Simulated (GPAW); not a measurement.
# Si K-edge XANES of Si on a C site in LaC2, part 2 of 3

What would an atomic-resolution core-loss or X-ray measurement see at and around this defect? System: Si on a C site in LaC2.

GPAW 26.7.0; X-ray absorption from dipole matrix elements to empty bands, plane-wave PAW PBE.

So far. Step 3 (The field without a hole): The mesh shows no gap, so the system is treated as a metal and the core electron is put at the Fermi level (neutral cell).

## 5. Spectrum with XCH, Si atom 6

The holes are 6.6 Å apart. In GPAW the data set carries the hole's charge, so charge=0 means a charged cell and charge=-1 a neutral one. The excited electron is kept in the cell, where it fills the lowest empty states and screens the hole. After the field has converged, empty bands are computed with the density fixed and the dipole matrix elements are summed.

The absorber has 1 C at 1.71 Å (terminal; the defect atom itself).

Contents of xas.py:

```python
import numpy as np
from ase import Atoms
from ase.parallel import parprint, paropen
from gpaw import GPAW, PW, FermiDirac, Mixer, MixerDif, setup_paths
from gpaw.test import gen
setup_paths.insert(0, '.')
gen('Si', name='fch1s', xcname='PBE', corehole=(1, 0, 1), write_xml=True)
from gpaw.mpi import world
world.barrier()

atoms = Atoms('La5SiC9',
    cell=[[0, 0, -6.572],
     [1.967, 5.901, -3.286],
     [5.901, -1.967, -3.286]],
    scaled_positions=[[0.930495, 0, 0],
     [0.2129057, 0.4038899, 0.2002519],
     [0.6167956, 0.2002519, 0.5961101],
     [0.4131577, 0.7997481, 0.4038899],
     [0.8170476, 0.5961101, 0.7997481],
     [0.3266518, 0, 0],
     [0.6150781, 0.4002954, 0.1972178],
     [0.0153734, 0.1972178, 0.5997046],
     [0.8122958, 0.8027822, 0.4002954],
     [0.2125912, 0.5997046, 0.8027822],
     [0.5863031, 0, 0],
     [0.8091423, 0.4023146, 0.2006801],
     [0.2114568, 0.2006801, 0.5976854],
     [0.0098223, 0.7993199, 0.4023146],
     [0.4121369, 0.5976854, 0.7993199]],
    pbc=True)
atoms.calc = calc = GPAW(legacy_gpaw=True, mode=PW(400, force_complex_dtype=True), xc='PBE', setups={5: 'fch1s'},
    kpts={'size': (3, 3, 3), 'gamma': True}, occupations=FermiDirac(0.1),
    charge=-1, mixer=Mixer(0.1, 5, 50), maxiter=150,
    convergence={'density': 0.0001, 'eigenstates': 1e-6}, txt='scf.txt')
energy = atoms.get_potential_energy() + calc.get_reference_energy()
ef = calc.get_fermi_level()
out = dict(energy=energy, fermi=ef, forces=atoms.get_forces().tolist())
parprint(f'all-electron energy {energy:.4f} eV, Fermi level {ef:.4f} eV')
ev = np.array([[calc.get_eigenvalues(k, s) for k in range(len(calc.get_ibz_k_points()))] for s in range(calc.get_number_of_spins())])
out['homo'], out['lumo'], out['counts'] = ev[ev < ef].max(), ev[ev > ef].min(), sorted(set((ev < ef).sum((0, 2)).tolist()))
out['filled'] = (ev[:, 0] < ef).sum(1).tolist()

from ase.units import Ha
from gpaw.xas import dipole_matrix_elements
nb = int(calc.get_number_of_electrons() / 2) + 145
top, nb = nb, nb + 8 + nb // 12
nscf = calc.fixed_density(kpts={'size': (4, 4, 4), 'gamma': True}, nbands=nb,
    convergence={'bands': top, 'eigenstates': 5e-3}, maxiter=60, txt='nscf.txt')
cell = atoms.cell.array
ops = [cell.T @ U.T @ np.linalg.inv(cell.T) for U in nscf.wfs.kd.symmetry.op_scc]
E = np.arange(-6, 28, 0.1)
fwhm = np.interp(E, [4, 25], [0.9, 3.5])
Y, X, zero, highest = 0, 0, 1e9, 1e9
for spin in range(nscf.get_number_of_spins()):
    wfs = nscf.wfs
    mine = wfs.bd.get_slice()  # this rank's bands
    A = dipole_matrix_elements(wfs.setups[5])
    eps = np.zeros((wfs.kd.nibzkpts, nb))
    d = np.zeros((3, A.shape[1], wfs.kd.nibzkpts, nb), complex)
    for kpt in wfs.kpt_u:
        if kpt.s == spin and 5 in kpt.P_ani:
            eps[kpt.k, mine] = kpt.eps_n * Ha
            d[:, :, kpt.k, mine] = (kpt.weight * wfs.nspins / 2) ** 0.5 * np.inner(A, kpt.P_ani[5])
    world.sum(eps)
    world.sum(d)
    T = np.einsum('amkn,bmkn->abkn', d, d.conj()).real
    T = sum(np.einsum('ai,ijkn,bj->abkn', R, T, R) for R in ops) / len(ops)
    empty = eps > ef
    zero, highest = min(zero, eps[empty].min()), min(highest, eps[:, top - 1].min())
    lines = [(eps, T, empty)] if spin == 0 else lines + [(eps, T, empty)]
for eps, T, empty in lines:
    f = np.einsum('aakn->akn', T).reshape(3, -1)
    x = eps.ravel() - zero
    w = np.interp(x, E, fwhm) / 2.35482
    g = np.exp(-0.5 * ((E[:, None] - x) / w) ** 2) / (w * (2 * np.pi) ** 0.5)
    Y = Y + (f * empty.ravel()) @ g.T
    X = X + (f * ~empty.ravel()) @ g.T
out.update(E=E.round(2).tolist(), xas=Y.tolist(), xes=X.tolist(), zero=zero, valid=highest - zero, nk=len(eps), nb=nb)
for i in range(0, len(E), 10):
    parprint(f'{E[i]:7.2f}', *(f'{v:10.3e}' for v in Y[:, i]))
import json
with paropen('out.json', 'w') as f:
    json.dump(out, f)
```

On the command line:

```sh
> OMP_NUM_THREADS=1 mpirun -n 4 gpaw python xas.py
```

Numbers of over 12 decimals in the logs are rounded to 6 here.

What it wrote:

```text
Input parameters:
  charge: -1
  convergence: {density: 0.0001,
                eigenstates: 1e-06}
  kpts: {gamma: True,
         size: (3, 3, 3)}
  maxiter: 150
  mixer: {backend: pulay,
          beta: 0.1,
          method: separate,
          nmaxold: 5,
          weight: 50}
  mode: {ecut: 400.0,
         force_complex_dtype: True,
         name: pw}
  occupations: {fixmagmom: False,
                name: fermi-dirac,
                width: 0.1}
  setups: {5: fch1s}
  xc: PBE

Initialize ...

[... PAW data sets ...]

Reference energy: -1170839.203349  # eV

Spin-paired calculation

[... convergence settings ...]
Symmetries present (total): 1
  [... symmetry matrices ...]

27 k-points: 3 x 3 x 3 Monkhorst-Pack grid
14 k-points in the irreducible part of the Brillouin zone
       k-points in crystal coordinates                weights
   0:     0.00000000    0.00000000    0.00000000          1/27
   1:     0.00000000    0.00000000    0.33333333          2/27
   2:     0.00000000    0.33333333   -0.33333333          2/27
   3:     0.00000000    0.33333333    0.00000000          2/27
   4:     0.00000000    0.33333333    0.33333333          2/27
   5:     0.33333333   -0.33333333   -0.33333333          2/27
   6:     0.33333333   -0.33333333    0.00000000          2/27
   7:     0.33333333   -0.33333333    0.33333333          2/27
   8:     0.33333333    0.00000000   -0.33333333          2/27
   9:     0.33333333    0.00000000    0.00000000          2/27
          ...
  13:     0.33333333    0.33333333    0.33333333          2/27

Wave functions: Plane wave expansion
  Cutoff energy: 400.000 eV
  Number of coefficients (min, max): 4599, 4636
  Pulay-stress correction: 0.000000 eV/Ang^3 (de/decut=0.000000)
  Using FFTW library
  Wavefunction extrapolation:
    Improved wavefunction reuse through dual PAW basis

Occupation numbers: Fermi-Dirac:
  width: 0.1000  # eV

Eigensolver
   Davidson(niter=2)

Densities:
  Coarse grid: 32*35*35 grid
  Fine grid: 64*70*70 grid
  Total Charge: 0.000000

Density mixing:
  Method: separate
  Backend: pulay
  Linear mixing parameter: 0.1
  old densities: 5
  Width of damping distribution: 1.1
  Damping of long wavelength oscillations: 50

[... Hamiltonian set-up ...]
Number of atoms: 15
Number of atomic orbitals: 140
Number of bands in calculation: 62
Number of valence electrons: 96
Bands to converge: occupied

... initialized

Initializing position-dependent things.

Density initialized from atomic densities
Creating initial wave functions:
  62 bands from LCAO basis set

       Si          C
             La  C
       C
                 C
             C     La  C
       La
             C   La    C
                   C

                       La

Atomic positions and initial magnetic moments

Positions:
   0 La     0.000000    0.000000   -6.115213    ( 0.0000,  0.0000,  0.0000)
   1 La     1.976138    1.989459   -3.384426    ( 0.0000,  0.0000,  0.0000)
   2 La     3.911541    0.009138   -6.670426    ( 0.0000,  0.0000,  0.0000)
   3 La     3.956459    3.924862   -6.670427    ( 0.0000,  0.0000,  0.0000)
   4 La     5.891862    1.944541   -9.956427    ( 0.0000,  0.0000,  0.0000)
   5 Si     0.000000    0.000000   -2.146756    ( 0.0000,  0.0000,  0.0000)
   6 C      1.951163    1.974216   -6.005722    ( 0.0000,  0.0000,  0.0000)
[...]
12 C      3.921679    0.008566   -4.013123    ( 0.0000,  0.0000,  0.0000)
  13 C      3.946321    3.925434   -4.013123    ( 0.0000,  0.0000,  0.0000)
  14 C      5.892434    1.954679   -7.299123    ( 0.0000,  0.0000,  0.0000)

Unit cell:
           periodic     x           y           z      points  spacing
  1. axis:    yes    0.000000    0.000000   -6.572000    32     0.1645
  2. axis:    yes    1.967000    5.901000   -3.286000    35     0.1777
  3. axis:    yes    5.901000   -1.967000   -3.286000    35     0.1777

  Lengths:   6.572000   7.034820   7.034820
  Angles:   77.397421  62.153455  62.153455

Effective grid spacing dv^(1/3) = 0.1865

iter:   1  -137.771292
iter:   2  -130.737207   +0.29  -0.83
iter:   3  -123.531449   +0.60  -0.92
iter:   4  -123.976975   -0.16  -1.30
iter:   5  -123.741376   -0.18  -1.26
iter:   6  -124.666623   +0.16  -1.40
iter:   7  -123.448076   -0.52  -1.46
iter:   8  -123.477487   -1.02  -2.13
iter:   9  -123.501674   -1.47  -2.24
iter:  10  -123.501424c  -1.31  -2.31
iter:  11  -123.487927c  -2.14  -2.29
iter:  12  -123.497160c  -1.97  -2.59
iter:  13  -123.488957c  -2.33  -2.55
iter:  14  -123.489331c  -2.98  -3.04
iter:  15  -123.489537c  -3.27  -3.18
iter:  16  -123.489662c  -3.41  -3.25
iter:  17  -123.489775c  -3.69  -3.45
iter:  18  -123.489740c  -3.95  -3.58
iter:  19  -123.489764c  -4.22  -3.68
iter:  20  -123.489791c  -4.47  -3.92
iter:  21  -123.489798c  -4.70  -3.97
iter:  22  -123.489798c  -4.89  -4.06c
iter:  23  -123.489802c  -5.12  -4.26c
iter:  24  -123.489808c  -5.34  -4.30c
iter:  25  -123.489809c  -5.56  -4.41c
iter:  26  -123.489808c  -5.74  -4.45c
iter:  27  -123.489811c  -5.94  -4.63c
iter:  28  -123.489811c  -6.10c -4.84c

Converged after 28 iterations.

Dipole moment: (0.000002, -0.000000, -13.459335) |e|*Ang

Energy contributions relative to reference atoms: (reference = -1170839.203349)

Kinetic:       +174.520266
Potential:     -162.095792
External:        +0.000000
XC:            -132.263787
Entropy (-ST):   -0.126442
Local:           -3.587277
SIC:             +0.000000
--------------------------
Free energy:   -123.553032
Extrapolated:  -123.489811

Showing only first 2 kpts
 Kpt  Band  Eigenvalues  Occupancy
  0    46      8.52444    1.99988
  0    47      9.14137    1.94571
  0    48      9.28370    1.79239
  0    49      9.32092    1.71226

  1    46      8.34786    1.99998
  1    47      8.90951    1.99452
  1    48      9.59349    0.56090
[...]
Fermi level: 9.49926

No gap
No difference between direct/indirect transitions

Forces in eV/Ang:
  0 La    0.00001    0.00001   -0.58465
  1 La   -0.23138   -0.20484    0.26668
  2 La    0.20484   -0.23139    0.26664
  3 La   -0.20484    0.23138    0.26665
  4 La    0.23137    0.20485    0.26668
  5 Si    0.00003    0.00000   -1.34021
  6 C     0.03935    0.00974   -0.13408
[...]
12 C    -0.16847    0.14479    0.12442
 13 C     0.16850   -0.14476    0.12439
 14 C    -0.14467   -0.16835    0.12472
Scalar-relativistic atomic PBE calculation for Si (Silicon, Z=14)
Core hole in 1s state (1s occupation: 1.0)
450 radial gridpoints.
|------------------------------------------------|
|------------------------------------------------|
[... the atom generator's iteration count ...]

Energy contributions:
-------------------------
Kinetic:     +221.745190
XC:           -16.785200
Potential:   -426.372331
-------------------------
Total:       -221.412342

state      eigenvalue         ekin         rmax
-----------------------------------------------
1s^1.0 :   -71.206846    96.114624        0.072
2s^2.0 :    -6.491723    14.943914        0.433
2p^6.0 :    -4.995075    14.633345        0.356
3s^2.0 :    -0.832019     2.235437        1.584
3p^2.0 :    -0.528006     1.735896        1.752
-----------------------------------------------
(units: Bohr and Hartree)

Generating PAW setup
Kinetic energy of the core from tauc = 214.240136
Cutoffs:
rc(s)=2.000
rc(p)=2.000
rc(d)=2.000
rc(vbar)=1.800
rc(comp)=2.000
rc(nct)=2.000

Kinetic energy of the core states: 213.802523
Charge: 1.0
Core electrons: 9.0
Valence electrons: 4.0
Pseudo-core charge: 0.074419
Shape function alpha=2.500
Pseudo-electron charge 4.463919
state    eigenvalue         norm
--------------------------------
3s(2) :    -0.832019     1.189601
*s    :     0.167981
3p(2) :    -0.528006     1.005149
*p    :     0.471994
*d    :     0.000000
--------------------------------

Diagonalizing with gridspacing h=0.050

state   all-electron     PAW
-------------------------------
3s:      -0.832019    -0.832268
3p:      -0.528006    -0.528057
*d:                   -0.145245
*f:                   -0.019937
-------------------------------
all-electron energy -1170962.6932 eV, Fermi level 9.4993 eV
[...]
25.00  4.305e-06  4.305e-06  4.827e-06
  26.00  3.891e-06  3.892e-06  4.548e-06
  27.00  3.399e-06  3.402e-06  4.341e-06
```

It took 2.4 min on 4 MPI ranks of Intel Xeon 6975P-C (Granite Rapids), shared host; peak memory 0.62 GiB.

The Si K spectrum, Si atom 6, excited-electron core hole (neutral cell) (energy from the lowest empty level; intensity scaled to a mean of 1 over the first 20 eV):

| E (eV) | isotropic | ε ∥ x | ε ∥ z |
| --- | --- | --- | --- |
| -2.0 | 0.00 | 0.00 | 0.00 |
| -1.4 | 0.00 | 0.00 | 0.00 |
| -0.8 | 0.02 | 0.03 | 0.00 |
| -0.2 | 0.31 | 0.45 | 0.03 |
| 0.4 | 0.83 | 1.17 | 0.15 |
| 1.0 | 0.94 | 1.31 | 0.19 |
| 1.6 | 0.88 | 1.23 | 0.20 |
| 2.2 | 0.60 | 0.69 | 0.41 |
| 2.8 | 0.68 | 0.82 | 0.40 |
| 3.4 | 0.93 | 1.29 | 0.20 |
| 4.0 | 1.31 | 1.84 | 0.25 |
| 4.6 | 1.45 | 1.92 | 0.50 |
| 5.2 | 1.42 | 1.78 | 0.71 |
| 5.8 | 1.48 | 1.80 | 0.85 |
| 6.4 | 1.38 | 1.57 | 1.02 |
| 7.0 | 1.07 | 1.13 | 0.95 |
| 7.6 | 0.77 | 0.79 | 0.74 |
| 8.2 | 0.72 | 0.75 | 0.67 |
| 8.8 | 0.74 | 0.79 | 0.64 |
| 9.4 | 0.69 | 0.75 | 0.58 |
| 10.0 | 0.66 | 0.72 | 0.54 |
| 10.6 | 0.71 | 0.78 | 0.58 |
| 11.2 | 0.82 | 0.84 | 0.78 |
| 11.8 | 0.98 | 0.90 | 1.16 |
| 12.4 | 1.21 | 0.97 | 1.68 |
| 13.0 | 1.41 | 1.01 | 2.22 |
| 13.6 | 1.50 | 0.96 | 2.59 |
| 14.2 | 1.44 | 0.82 | 2.66 |
| 14.8 | 1.26 | 0.68 | 2.42 |
| 15.4 | 1.06 | 0.60 | 1.97 |
| 16.0 | 0.89 | 0.58 | 1.50 |
| 16.6 | 0.79 | 0.62 | 1.14 |
| 17.2 | 0.77 | 0.69 | 0.94 |
| 17.8 | 0.81 | 0.78 | 0.86 |
| 18.4 | 0.87 | 0.87 | 0.88 |
| 19.0 | 0.95 | 0.95 | 0.94 |
| 19.6 | 1.02 | 1.03 | 0.99 |
| 20.2 | 1.09 | 1.12 | 1.04 |
| 20.8 | 1.14 | 1.19 | 1.06 |
| 21.4 | 1.18 | 1.23 | 1.08 |
| 22.0 | 1.18 | 1.22 | 1.08 |
| 22.6 | 1.15 | 1.18 | 1.09 |

Main maxima below 22 eV (height): 1.3 eV (0.96), 4.5 eV (1.45), 5.9 eV (1.48), 13.6 eV (1.50) and 21.7 eV (1.18). A K edge sees empty p states on the absorber.

The total-energy difference is 1849.95 eV. One term is added: -14.97 eV, since the hole is spin-paired here and a spin-polarised one costs that much less in the free atom (computed apart). The photon energy is then 1834.98 eV. The tabulated edge of the element is 1839 eV. The functional leaves an error of a few eV in such absolute values.

## 6. Cell without a hole, the energy reference

The absorbing element, whose data set is made anew, changes for the next run, so it gets a reference energy of its own.

Contents of scf.py:

```python
import numpy as np
from ase import Atoms
from ase.parallel import parprint, paropen
from gpaw import GPAW, PW, FermiDirac, Mixer, MixerDif, setup_paths
from gpaw.test import gen
setup_paths.insert(0, '.')
gen('C', name='nch1s', xcname='PBE', corehole=(1, 0, 0), write_xml=True)
from gpaw.mpi import world
world.barrier()

atoms = Atoms('La5SiC9',
    cell=[[0, 0, -6.572],
     [1.967, 5.901, -3.286],
     [5.901, -1.967, -3.286]],
    scaled_positions=[[0.930495, 0, 0],
     [0.2129057, 0.4038899, 0.2002519],
     [0.6167956, 0.2002519, 0.5961101],
     [0.4131577, 0.7997481, 0.4038899],
     [0.8170476, 0.5961101, 0.7997481],
     [0.3266518, 0, 0],
     [0.6150781, 0.4002954, 0.1972178],
     [0.0153734, 0.1972178, 0.5997046],
     [0.8122958, 0.8027822, 0.4002954],
     [0.2125912, 0.5997046, 0.8027822],
     [0.5863031, 0, 0],
     [0.8091423, 0.4023146, 0.2006801],
     [0.2114568, 0.2006801, 0.5976854],
     [0.0098223, 0.7993199, 0.4023146],
     [0.4121369, 0.5976854, 0.7993199]],
    pbc=True)
atoms.calc = calc = GPAW(legacy_gpaw=True, mode=PW(400, force_complex_dtype=True), xc='PBE', setups={10: 'nch1s'},
    kpts={'size': (3, 3, 3), 'gamma': True}, occupations=FermiDirac(0.1),
    charge=0, mixer=Mixer(0.1, 5, 50), maxiter=150,
    convergence={'density': 0.0001, 'eigenstates': 1e-6}, txt='scf.txt')
energy = atoms.get_potential_energy() + calc.get_reference_energy()
ef = calc.get_fermi_level()
out = dict(energy=energy, fermi=ef, forces=atoms.get_forces().tolist())
parprint(f'all-electron energy {energy:.4f} eV, Fermi level {ef:.4f} eV')
ev = np.array([[calc.get_eigenvalues(k, s) for k in range(len(calc.get_ibz_k_points()))] for s in range(calc.get_number_of_spins())])
out['homo'], out['lumo'], out['counts'] = ev[ev < ef].max(), ev[ev > ef].min(), sorted(set((ev < ef).sum((0, 2)).tolist()))
out['filled'] = (ev[:, 0] < ef).sum(1).tolist()
import json
with paropen('out.json', 'w') as f:
    json.dump(out, f)
```

On the command line:

```sh
> OMP_NUM_THREADS=1 mpirun -n 4 gpaw python scf.py
```

What it wrote:

```text
Input parameters:
  convergence: {density: 0.0001,
                eigenstates: 1e-06}
  kpts: {gamma: True,
         size: (3, 3, 3)}
  maxiter: 150
  mixer: {backend: pulay,
          beta: 0.1,
          method: separate,
          nmaxold: 5,
          weight: 50}
  mode: {ecut: 400.0,
         force_complex_dtype: True,
         name: pw}
  occupations: {fixmagmom: False,
                name: fermi-dirac,
[...]
2s(2) :    -0.505334     1.046026
*s    :     0.494666
2p(2) :    -0.194204     0.955972
*p    :     0.805796
*d    :     0.000000
--------------------------------

Diagonalizing with gridspacing h=0.050

state   all-electron     PAW
-------------------------------
2s:      -0.505334    -0.505970
2p:      -0.194204    -0.194948
*d:                    0.044948
*f:                    0.074429
-------------------------------
all-electron energy -1172812.6430 eV, Fermi level 9.3538 eV
[key lines of the parts left out:]
Converged after 26 iterations.
Dipole moment: (0.000003, 0.000001, -13.422094) |e|*Ang
Free energy:   -112.099580
Fermi level: 9.35380
```

Wall time 38 s (4 MPI ranks); peak memory 0.34 GiB.

Reference energy: -1172812.643 eV with the cores included.

(Continued in part 3 of 3.)

[Banner, clock and machine lines of the logs are left out without a mark of their own.]

[Logs are printed without paths, hosts, clocks, repeated set-up lines and the standing remarks that a program may print on its own settings, such as how far it seeks lower states.]

[Hosts, paths, dates, database ids (printed as entryN), source tags and the programs' standing remarks are cut or masked in the printed files.]

[Lists of maxima count a maximum above −3 eV only where it reaches 4 % of the highest in the window and stands out from its surroundings by 2 % of it (1.5 % where it reaches 55 %); shoulders and weaker maxima are passed over, and of the rest the first, up to two pre-edge ones and the few strongest are named.]
